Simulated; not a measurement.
## Charge state −2 of V_Al in AlN (F-43m)

How does the lattice of AlN (F-43m) respond to V_Al at charge −2, and which states lie at the filling edge? The model is a cell of 54 host atoms with 1 Al taken out.

Method: plane-wave PAW DFT, r2SCAN; relaxation and single points of a defect supercell at fixed charge in a uniform background.

## 1. Set-up

The cell holds 53 atoms: 26 Al and 27 N. Cell: a = 9.269 Å, b = 9.269 Å, c = 9.269 Å, α = 60.0°, β = 60.0°, γ = 60.0°. It derives from AlN (space group F-43m). Nearest the centre at fractional (0.333, 0.667, 0.667): N34 at 1.89 Å, N30 at 1.89 Å, N18 at 1.89 Å, N35 at 1.89 Å, Al23 at 3.09 Å, Al31 at 3.09 Å, Al5 at 3.09 Å, Al13 at 3.09 Å. The cell carries charge −2.

Structure file:

```xyz
53
Lattice="0.0000 6.5542 6.5542 6.5542 0.0000 6.5542 6.5542 6.5542 0.0000" Properties=species:S:1:pos:R:3 pbc="T T T"
Al    0.0000    0.0000    0.0000
N     1.0924    1.0924    1.0924
Al    2.1847    2.1847    0.0000
N     3.2771    3.2771    1.0924
Al    4.3695    4.3695    0.0000
N     5.4618    5.4618    1.0924
Al    2.1847    0.0000    2.1847
N     3.2771    1.0924    3.2771
Al    4.3695    2.1847    2.1847
N     5.4618    3.2771    3.2771
Al    6.5542    4.3695    2.1847
N     7.6466    5.4618    3.2771
Al    4.3695    0.0000    4.3695
N     5.4618    1.0924    5.4618
Al    6.5542    2.1847    4.3695
N     7.6466    3.2771    5.4618
Al    8.7389    4.3695    4.3695
N     9.8313    5.4618    5.4618
Al    0.0000    2.1847    2.1847
N     1.0924    3.2771    3.2771
Al    2.1847    4.3695    2.1847
N     3.2771    5.4618    3.2771
Al    4.3695    6.5542    2.1847
N     5.4618    7.6466    3.2771
Al    2.1847    2.1847    4.3695
N     3.2771    3.2771    5.4618
Al    4.3695    4.3695    4.3695
N     5.4618    5.4618    5.4618
Al    6.5542    6.5542    4.3695
N     7.6466    7.6466    5.4618
Al    4.3695    2.1847    6.5542
N     5.4618    3.2771    7.6466
Al    6.5542    4.3695    6.5542
N     7.6466    5.4618    7.6466
N     9.8313    7.6466    7.6466
Al    0.0000    4.3695    4.3695
N     1.0924    5.4618    5.4618
Al    2.1847    6.5542    4.3695
N     3.2771    7.6466    5.4618
Al    4.3695    8.7389    4.3695
N     5.4618    9.8313    5.4618
Al    2.1847    4.3695    6.5542
N     3.2771    5.4618    7.6466
Al    4.3695    6.5542    6.5542
N     5.4618    7.6466    7.6466
Al    6.5542    8.7389    6.5542
N     7.6466    9.8313    7.6466
Al    4.3695    4.3695    8.7389
N     5.4618    5.4618    9.8313
Al    6.5542    6.5542    8.7389
N     7.6466    7.6466    9.8313
Al    8.7389    8.7389    8.7389
N     9.8313    9.8313    9.8313
```

Known beforehand: the electronic dielectric constant, 4.64, and the static one, 8.51, computed on the host (DFPT, PBEsol, on the r2SCAN cell), and a cell off the functional's own equilibrium shifts the ionic part.

The cell's shortest repeat is 9.3 Å.

Spin is on, and the cell's moment is fixed at 1 μB.

## 2. Relaxation, r2SCAN

Each atom starts 0.05 Å or so off its site in a random direction: a symmetric start keeps its symmetry, and would miss off-centre moves and Jahn–Teller distortions. Forces are taken at one point at (¼, ¼, ¼). The cell holds 2 electrons more than the neutral one, with a uniform background that keeps it neutral on the whole. The electron count is odd, so at least one spin is unpaired; this run locks the moment at 1 μB.

The input, qm2_M1.relax/input.yaml:

```yaml
crystal:
  lattice:
    - [0.0, 6.55418986, 6.55418986]
    - [6.55418986, 0.0, 6.55418986]
    - [6.55418986, 6.55418986, 0.0]
  atoms:
    - { symbol: Al, position: [0.0, 0.0, 0.0] }
    - { symbol: "N", position: [0.08333333, 0.08333333, 0.08333333] }
    - { symbol: Al, position: [0.0, 0.0, 0.33333333] }
    - { symbol: "N", position: [0.08333333, 0.08333333, 0.41666667] }
    - { symbol: Al, position: [0.0, 0.0, 0.66666667] }
    - { symbol: "N", position: [0.08333333, 0.08333333, 0.75] }
    - { symbol: Al, position: [0.0, 0.33333333, 0.0] }
    - { symbol: "N", position: [0.08333333, 0.41666667, 0.08333333] }
    - { symbol: Al, position: [0.0, 0.33333333, 0.33333333] }
    - { symbol: "N", position: [0.08333333, 0.41666667, 0.41666667] }
    - { symbol: Al, position: [0.0, 0.33333333, 0.66666667] }
    - { symbol: "N", position: [0.08333333, 0.41666667, 0.75] }
    - { symbol: Al, position: [0.0, 0.66666667, 0.0] }
    - { symbol: "N", position: [0.08333333, 0.75, 0.08333333] }
    - { symbol: Al, position: [0.0, 0.66666667, 0.33333333] }
    - { symbol: "N", position: [0.08333333, 0.75, 0.41666667] }
    - { symbol: Al, position: [0.0, 0.66666667, 0.66666667] }
    - { symbol: "N", position: [0.08333333, 0.75, 0.75] }
    - { symbol: Al, position: [0.33333333, 0.0, 0.0] }
    - { symbol: "N", position: [0.41666667, 0.08333333, 0.08333333] }
    - { symbol: Al, position: [0.33333333, 0.0, 0.33333333] }
    - { symbol: "N", position: [0.41666667, 0.08333333, 0.41666667] }
    - { symbol: Al, position: [0.33333333, 0.0, 0.66666667] }
    - { symbol: "N", position: [0.41666667, 0.08333333, 0.75] }
    - { symbol: Al, position: [0.33333333, 0.33333333, 0.0] }
    - { symbol: "N", position: [0.41666667, 0.41666667, 0.08333333] }
    - { symbol: Al, position: [0.33333333, 0.33333333, 0.33333333] }
    - { symbol: "N", position: [0.41666667, 0.41666667, 0.41666667] }
    - { symbol: Al, position: [0.33333333, 0.33333333, 0.66666667] }
    - { symbol: "N", position: [0.41666667, 0.41666667, 0.75] }
    - { symbol: Al, position: [0.33333333, 0.66666667, 0.0] }
    - { symbol: "N", position: [0.41666667, 0.75, 0.08333333] }
    - { symbol: Al, position: [0.33333333, 0.66666667, 0.33333333] }
    - { symbol: "N", position: [0.41666667, 0.75, 0.41666667] }
    - { symbol: "N", position: [0.41666667, 0.75, 0.75] }
    - { symbol: Al, position: [0.66666667, 0.0, 0.0] }
    - { symbol: "N", position: [0.75, 0.08333333, 0.08333333] }
    - { symbol: Al, position: [0.66666667, 0.0, 0.33333333] }
    - { symbol: "N", position: [0.75, 0.08333333, 0.41666667] }
    - { symbol: Al, position: [0.66666667, 0.0, 0.66666667] }
    - { symbol: "N", position: [0.75, 0.08333333, 0.75] }
    - { symbol: Al, position: [0.66666667, 0.33333333, 0.0] }
    - { symbol: "N", position: [0.75, 0.41666667, 0.08333333] }
    - { symbol: Al, position: [0.66666667, 0.33333333, 0.33333333] }
    - { symbol: "N", position: [0.75, 0.41666667, 0.41666667] }
    - { symbol: Al, position: [0.66666667, 0.33333333, 0.66666667] }
    - { symbol: "N", position: [0.75, 0.41666667, 0.75] }
    - { symbol: Al, position: [0.66666667, 0.66666667, 0.0] }
    - { symbol: "N", position: [0.75, 0.75, 0.08333333] }
    - { symbol: Al, position: [0.66666667, 0.66666667, 0.33333333] }
    - { symbol: "N", position: [0.75, 0.75, 0.41666667] }
    - { symbol: Al, position: [0.66666667, 0.66666667, 0.66666667] }
    - { symbol: "N", position: [0.75, 0.75, 0.75] }
  host:
    repeats: [3, 3, 3]
    atoms:
      - { symbol: Al, position: [0.0, 0.0, 0.0] }
      - { symbol: "N", position: [0.25, 0.25, 0.25] }
total_charge: -2
basis:
  ecutwfc: 500
  xc_grid: 2
hamiltonian:
  xc: r2scan
  pseudopotentials: { kind: paw, paw: { folder: soft_1 } }
kpoints:
  mp_grid: { grid: [1, 1, 1], shift: [0.25, 0.25, 0.25] }
magnetization:
  spin_polarized: true
  initial_magnetization: 1
  spin_locking: { lock_magnetization: hard }
scf:
  occupations: { method: fixed }
  max_iter: 100
output:
  forces: true
  charged_corrections:
    epsilon: 4.64
    static_epsilon: 8.51
    defect_position: [0.333333, 0.666667, 0.666667]
relax:
  f_tol: 0.02
  max_steps: 80
  random_displacement: { amplitude: 0.05, seed: 6627 }
checkpoint:
  write: "../qm2_M1.relax.run"
  compress: false
  write_wavefunctions: true
  write_every: 100000
```

The run is started by

```sh
$ dft run input.yaml --threads 4 --pin off --max-ram 7536MiB --backend cpu --events-out ev --progress --plain --runs-dir out
```

Numbers of over 12 decimals in the logs are rounded to 6 here.

Output:

```text
[... repeated set-up lines and file paths are left out, and long positions are rounded to six places ...]
Warning: This run holds its total moment fixed (magnetization.spin_locking.lock_magnetization: hard) and mixes its density by anderson or broyden (scf.mixing.algorithm, typed or taken by auto). [...]
Engine: dft, aarch64-unknown-linux-gnu
Pseudopotentials: kind: paw
Pseudopotential: Al, paw, valence charge 3, recommended cutoff 500 eV (meta_gga), soft_1/Al.paw
Pseudopotential: N, paw, valence charge 5, recommended cutoff 500 eV (meta_gga), soft_1/N.paw
Functional definition: r2SCAN
  parameter k0 = 0.174
  parameter k1 = 0.065
  parameter a1 = 4.9479
  exchange = r2scan_x(k0 = k0, k1 = k1, a1 = a1)
  correlation = r2scan_c
Crystal: 53 atoms, lattice volume = 563.102 Å³
Basis set: ecut = 500 eV, 14331 PW (Γ), exchange–correlation on 144×144×144 points (8 copies of the dense FFT grid, shifted against one another)
Bands: 161, of which v1, the nominal top of the filled ones, is band 108 counted from 1 (107 counted from 0)
Symmetry: 1 space group operations
k-points: 1
Non-local potential: Al, projectors of the file, l = 0: 2, l = 1: 2, l = 2: 1
Non-local potential: N, projectors of the file, l = 0: 2, l = 1: 2, l = 2: 1
PAW form: soft (Blöchl's): semilocal exchange-correlation on the pseudo side does not see the compensation charge
PAW frozen core: Al, regenerated for the run's functional (the file was generated under x = pbe(κ = 0.804, μ = 0.219515), c = pbe(β = 0.066725))
PAW frozen core: N, regenerated for the run's functional (the file was generated under x = pbe(κ = 0.804, μ = 0.219515), c = pbe(β = 0.066725))
PAW one-centre angular grid: Al, 302 points (default); XC on 160 Gauss nodes
PAW one-centre angular grid: N, 302 points (default); XC on 160 Gauss nodes
Initial density: superposition of atomic densities (chi_scale 0.1, normalization cell, long waves kept (reshape's long-wave potential 0.13 eV rms))
Starting moments: Σ|m| = 1 μB on 53 of 53 sites
Initial wavefunctions: pseudopotential atomic-orbital guess
Functional: x = r2scan, c = r2scan; τ floored in thin density (d = 2e-4 eV/Å³)
SCF iter   1: F=—  HF=-24518.927730 eV  |F-HF|=—  |Δ(HF+E_count)|=         —  Δρ=6.28e-2 (↑6.27e-2 ↓6.28e-2)  dr2=1.09e2  dr2_τ=3.39e0  dr2_m=3.04e-1  M=1.000 μB ∫|m|=1.016 μB  β_m=1.20  ethr=3.10e-3  ⟨swp⟩=5.0  Hψ=1060  notcnv=0  defer=98
preconditioner: auto → Resta (q_TF=auto, 2.324 Å⁻¹)  ε∞=3.3  [insulator: Δε(μ)=0.084 eV  Ē_g=14.978 eV  n_scr=112 (ndim 8)  ℏωp=22.9 eV  f_vac=0.000  ε∞_Penn≈3.3]
spin=Collinear: Resta preconditioning applied to the charge; magnetization (m = ρ↑ − ρ↓) channel mixes plain (no charge-response kernel on spin).
SCF iter   2: F=—  HF=-24499.182262 eV  |F-HF|=—  |Δ(HF+E_count)|=    1.97e1  Δρ=3.37e-2 (↑3.35e-2 ↓3.37e-2)  dr2=3.08e1  dr2_τ=2.42e-1  dr2_m=1.96e-2  M=1.000 μB ∫|m|=1.133 μB  β_m=1.20  ethr=3.10e-3  ⟨swp⟩=3.0  Hψ=565  notcnv=0  defer=101  κ⁻¹=1.0e0(r=1)
SCF iter   3: F=—  HF=-24496.296710 eV  |F-HF|=—  |Δ(HF+E_count)|=    2.89e0  Δρ=1.77e-2 (↑1.76e-2 ↓1.77e-2)  dr2=4.50e0  dr2_τ=4.66e-2  dr2_m=1.04e-2  M=1.000 μB ∫|m|=1.171 μB  β_m=1.20  ethr=3.10e-3  ⟨swp⟩=2.5  Hψ=561  notcnv=0  defer=101  κ⁻¹=6.6e-2(r=2)
SCF iter   4: F=—  HF=-24496.766047 eV  |F-HF|=—  |Δ(HF+E_count)|=   4.69e-1  Δρ=1.61e-2 (↑1.15e-2 ↓1.61e-2)  dr2=2.57e0  dr2_τ=4.44e-2  dr2_m=1.87e-1  M=1.000 μB ∫|m|=1.235 μB  β_m=1.20  ethr=2.09e-3  ⟨swp⟩=2.0  Hψ=236  notcnv=0  defer=102  κ⁻¹=4.0e-2(r=3)
SCF iter   5: F=—  HF=-24497.028024 eV  |F-HF|=—  |Δ(HF+E_count)|=   2.62e-1  Δρ=1.70e-2 (↑9.29e-3 ↓1.70e-2)  dr2=3.28e0  dr2_τ=3.55e-2  dr2_m=2.23e-1  M=1.000 μB ∫|m|=1.293 μB  β_m=1.20  ethr=1.19e-3  ⟨swp⟩=2.0  Hψ=449  notcnv=0  defer=100  κ⁻¹=2.9e-3(r=4)
SCF iter   6: F=—  HF=-24496.962838 eV  |F-HF|=—  |Δ(HF+E_count)|=   6.52e-2  Δρ=1.40e-2 (↑9.12e-3 ↓1.40e-2)  dr2=2.32e0  dr2_τ=2.42e-2  dr2_m=1.19e-1  M=1.000 μB ∫|m|=1.254 μB  β_m=1.20  ethr=1.19e-3  ⟨swp⟩=2.0  Hψ=296  notcnv=0  defer=99  κ⁻¹=2.7e-3(r=5)
SCF iter   7: F=—  HF=-24496.930627 eV  |F-HF|=—  |Δ(HF+E_count)|=   3.22e-2  Δρ=1.02e-2 (↑7.38e-3 ↓1.02e-2)  dr2=1.29e0  dr2_τ=1.28e-2  dr2_m=5.06e-2  M=1.000 μB ∫|m|=1.241 μB  β_m=1.20  ethr=1.08e-3  ⟨swp⟩=2.0  Hψ=453  notcnv=0  defer=103  κ⁻¹=5.5e-4(r=6)
SCF iter   8: F=—  HF=-24496.865931 eV  |F-HF|=—  |Δ(HF+E_count)|=   6.47e-2  Δρ=1.03e-2 (↑5.13e-3 ↓1.03e-2)  dr2=8.98e-1  dr2_τ=2.27e-2  dr2_m=1.36e-1  M=1.000 μB ∫|m|=1.233 μB  β_m=1.20  ethr=5.99e-4  ⟨swp⟩=2.0  Hψ=454  notcnv=0  defer=102  κ⁻¹=4.2e-4(r=7)
SCF iter   9: F=—  HF=-24496.986916 eV  |F-HF|=—  |Δ(HF+E_count)|=   1.21e-1  Δρ=1.05e-2 (↑1.74e-3 ↓1.05e-2)  dr2=9.80e-1  dr2_τ=1.58e-2  dr2_m=1.46e-1  M=1.000 μB ∫|m|=1.211 μB  β_m=1.20  ethr=4.18e-4  ⟨swp⟩=2.0  Hψ=454  notcnv=0  defer=103  κ⁻¹=3.4e-4(r=8)
SCF iter  10: F=—  HF=-24497.012999 eV  |F-HF|=—  |Δ(HF+E_count)|=   2.61e-2  Δρ=1.10e-2 (↑1.15e-3 ↓1.10e-2)  dr2=1.16e0  dr2_τ=1.67e-2  dr2_m=1.52e-1  M=1.000 μB ∫|m|=1.229 μB  β_m=1.20  ethr=4.18e-4  ⟨swp⟩=2.0  Hψ=368  notcnv=0  defer=101  κ⁻¹=3.7e-4(r=8)
[...]
relax step  12: F+E_penalty+E_count = -24500.14963532 eV  Δ(F+E_penalty+E_count) = -3.172e-4 eV  max|allowed force component| = 5.122e-3 eV/Å  Δτ_max = 0.0046 Å  (11 SCF iters, accepted)
NSCF: frozen V_eff on 1 k-points
the band table was solved once a step of the walk had ended and its energy, with any forces and stress, was formed, with the checks that follow a solve (1925 applications of the Hamiltonian). They found nothing against the state; [...]
iter 1 solved again at ethr=1.00e-12 eV; its pass at ethr=3.10e-3 eV (dr2=2.00e-9 eV) is discarded
SCF iter   1: F=—  HF=-24500.149635 eV  |F-HF|=—  |Δ(HF+E_count)|=         —  Δρ=4.19e-7 (↑3.67e-7 ↓4.19e-7)  dr2=1.98e-9  dr2_τ=3.09e-11  dr2_m=7.54e-11  M=1.000 μB ∫|m|=1.180 μB  β_m=1.20  ethr=1.00e-12  ⟨swp⟩=3.0  Hψ=1185  notcnv=0
SCF iter   2: F=-24500.149635 eV  HF=-24500.149635 eV  |F-HF|=6.91e-10  |Δ(HF+E_count)|=  7.20e-10  Δρ=2.85e-7 (↑2.67e-7 ↓2.85e-7)  dr2=1.16e-9  dr2_τ=1.24e-11  dr2_m=8.06e-12  M=1.000 μB ∫|m|=1.180 μB  ethr=1.00e-12  ⟨swp⟩=2.0  Hψ=534  notcnv=0
SCF 13 converged in 2 iterations: F = -24500.149635 eV  dr2 = 1.16e-9
NSCF: frozen V_eff on 1 k-points
the band table was solved once a step of the walk had ended and its energy, with any forces and stress, was formed, with the checks that follow a solve (1295 applications of the Hamiltonian). They found nothing against the state; [...]
SCF converged after 2 iterations
Stability not checked: this state was not tested for a lower state beside it, because the mixer in use, unlike msr1, does not test its closes by its own steps (another_mixer; see scf.mixing.algorithm and scf.lower_state_search)
Magnetization: 1.0000 μB (108.0000 up, 107.0000 down)
Absolute magnetization: 1.1830 μB (∫|ρ↑−ρ↓|, with the PAW one-centre terms)
Spin contamination: 0.0078 ħ² per cell (⟨S²⟩ above its minimum at these occupations)
Per-site moments (μB) at R_I (Å): [(2.0316260264058924e-5, 0.778667), (6.754702854732696e-5, 0.781565), (1.6020637482425404e-5, 0.778543), [... 50 left out ...]
Free energy (F): -24500.149635 eV
Harris-Foulkes:  -24500.149635 eV  (|F-HF|=6.91e-10)
Internal energy: -24500.149635 eV  (E = F + TS)
E sigma→0 (E₀):  -24500.149635 eV
Fermi energy:    8.095967 (↑ 7.820095, ↓ 8.095967) eV
--- Per-component energies (eV) ---
  E_band       = 251.573419
  E_kinetic    = 4265.235525
  E_local      = -5858.826851  (includes V_loc(G=0)·N_el)
  E_nonlocal   = 1174.092062
  E_hartree    = 2168.946028
  E_xc         = -2579.547477
  E_vxc        = -3171.829534  (∫ρ·V_xc dr)
  E_paw        = -15863.086980  (= ΣΔE_a)
  E_vpaw       = -664.785112  (= ΣTr[D̂ρ^β])
  E_aug_tail   = -0.000159  (compensation charges beyond the density's cutoff)
  E_vtau       = 169.795372  (kinetic-family band-sum trace: ∫τ·v_τ [+ j·A + Jᵃ·Aᵃ] dr)
  E_ewald      = -7804.600724
  E_core_change = -2.361060  (= ΣΔE_core)
  E_smearing   = -0.000000  (= −TS)
  E_closure    = 0.000000  (closes the sum)
  E_deformation_potential = -33.511215  (in the stress; not in F)
  Σ components = -24500.149635   (vs F -24500.149635, Δ=0.00e0)
--- Forces (eV/Å), atoms counted from 1 ---
  atom   1  Al    -0.00095299     0.00087009     0.00105602
  atom   2  N     -0.00064234     0.00061223     0.00098289
  [... 2 atoms left out ...]
  atom   5  Al    -0.00157470     0.00242403    -0.00370708
  [... 7 atoms left out ...]
  atom  13  Al    -0.00119376    -0.00325391     0.00224045
  [... 4 atoms left out ...]
  atom  18  N      0.00083350    -0.00061037    -0.00003161
  [... 4 atoms left out ...]
  atom  23  Al     0.00218221    -0.00427400    -0.00017116
  [... 1 atom left out ...]
  atom  25  Al     0.00366817     0.00254707    -0.00140381
  [... 4 atoms left out ...]
  atom  30  N     -0.00254693    -0.00118024    -0.00122808
  atom  31  Al     0.00168978    -0.00050286    -0.00465271
  [... 2 atoms left out ...]
  atom  34  N     -0.00185447    -0.00074371     0.00127552
  atom  35  N      0.00090352     0.00369320     0.00287218
  [... 16 atoms left out ...]
  atom  52  Al    -0.00046886     0.00043457     0.00069717
  [... 1 atom left out ...]
  max |Σ_I F_I| component: 1.65e-2 eV/Å
--- Charged-cell corrections in eV (Makov–Payne, q = -2.000 e, ε = 8.510) ---
  F (periodic)     = -24500.149635  (uncorrected; the corrections below are reported, never added to it)
  E_corr1          = +1.183667  (monopole, q²α_M/2εL)
  F Makov-Payne    = -24498.965968  (F + E_corr1; no measured alignment; for a localised charge, not one spread in a band: unchecked)
  no potential alignment in this run, which stands beside a crystal: run the host's input off dft write-host-input, and read the two finished runs by dft place-levels (neither reads a slab, a wire or a sheet, whose cell leaves a vacuum)
--- Band table (eV) ---
  k-point 0 ↑: bands = ["-9.3561", "-8.6388", "-8.2886", "-8.2343", [... 153 left out ...] "17.6585", "17.6942", "18.1975", "18.5186"]
  k-point 0 ↓: bands = ["-9.3259", "-8.5963", "-8.2250", "-8.2201", [... 153 left out ...] "17.6927", "17.7292", "18.2073", "18.5197"]
--- Relaxed structure (12 steps of the walk, 11 accepted, 0 SCFs on fresh bases) ---
  F+E_penalty+E_count = -24500.14963532 eV   max|allowed force component| = 5.122e-3 eV/Å
  atoms:
    - { symbol: Al, position: [0.001527, -0.000739, -0.001846] }
    - { symbol: N, position: [0.084183, 0.083598, 0.082481] }
    [... 2 atoms left out ...]
    - { symbol: Al, position: [0.002118, 0.002787, 0.663531] }
    [... 7 atoms left out ...]
    - { symbol: Al, position: [0.002123, 0.664642, 0.001654] }
    [... 4 atoms left out ...]
    - { symbol: N, position: [0.051722, 0.760829, 0.759700] }
    [... 4 atoms left out ...]
    - { symbol: Al, position: [0.336924, -0.006382, 0.667268] }
    [... 1 atom left out ...]
    - { symbol: Al, position: [0.336406, 0.334787, -0.006052] }
    [... 4 atoms left out ...]
    - { symbol: N, position: [0.423581, 0.394082, 0.757491] }
    - { symbol: Al, position: [0.336929, 0.668420, -0.007548] }
    [... 2 atoms left out ...]
    - { symbol: N, position: [0.423582, 0.758630, 0.392958] }
    - { symbol: N, position: [0.423744, 0.758227, 0.757059] }
    [... 16 atoms left out ...]
    - { symbol: Al, position: [0.659141, 0.668889, 0.667724] }
    [... 1 atom left out ...]
```

Elapsed: 5.3 min, on 4 threads of Arm Neoverse V2, shared host; peak memory 1.8 GiB.

The steps of the relaxation:

```
step  energy less that of the first step (eV)  largest force component (eV/Å)
   1                                   0.0000                          2.7131
   2                                  -2.3296                          1.5235
   3                                  -3.0774                          0.4552
   4                                  -3.0796                          0.4589
   5                                  -3.1328                          0.1490
   6                                  -3.1388                          0.1160
   7                                  -3.1452                          0.1408
   8                                  -3.1263                          0.3444
   9                                  -3.1517                          0.1474
  10                                  -3.1551                          0.0560
  11                                  -3.1558                          0.0369
  12                                  -3.1561                          0.0051
```

Relaxation step 8 was tried and not accepted.

The atoms that moved most (Å, from the sites as typed, ahead of the random displacement, the mean shift of all atoms taken out):

```
atom      dx      dy      dz  length
 N18   0.138  -0.140  -0.140   0.242
 N30  -0.096   0.098  -0.107   0.173
 N34  -0.095  -0.107   0.098   0.173
 N35   0.104   0.096   0.096   0.171
Al52   0.025  -0.039  -0.039   0.060
Al46   0.036  -0.036  -0.017   0.054
Al50   0.036  -0.018  -0.036   0.054
Al31  -0.035  -0.022   0.031   0.052
```

The largest force component ends at 0.0051 eV/Å, within the tolerance of 0.02 eV/Å. The energy fell by 3.16 eV, counted from the randomly displaced start.

Neighbours of the ideal centre at the end:

```
atom  distance (Å)
 N35         2.061
 N30         2.063
 N34         2.071
 N18         2.131
Al52         3.035
Al46         3.039
Al50         3.044
Al31         3.045
Al23         3.050
Al25         3.055
Al29         3.061
Al21         3.066
Al33         3.066
Al13         3.088
 Al5         3.093
Al17         3.104
```

(Part 1 of 2 ends here.)

[Logs are printed without paths, hosts, clocks, repeated set-up lines and the standing remarks that a program may print on its own settings, such as how far it seeks lower states.]

[Hosts, paths, dates, database ids (printed as entryN), source tags and the programs' standing remarks are cut or masked in the printed files.]

[A defect's name tells the site on which it was built; relaxed atoms can leave that site.]

[For some hosts the program warned that the k-mesh of the response run may be too coarse for force constants and the static dielectric constant; such warnings are not shown here.]
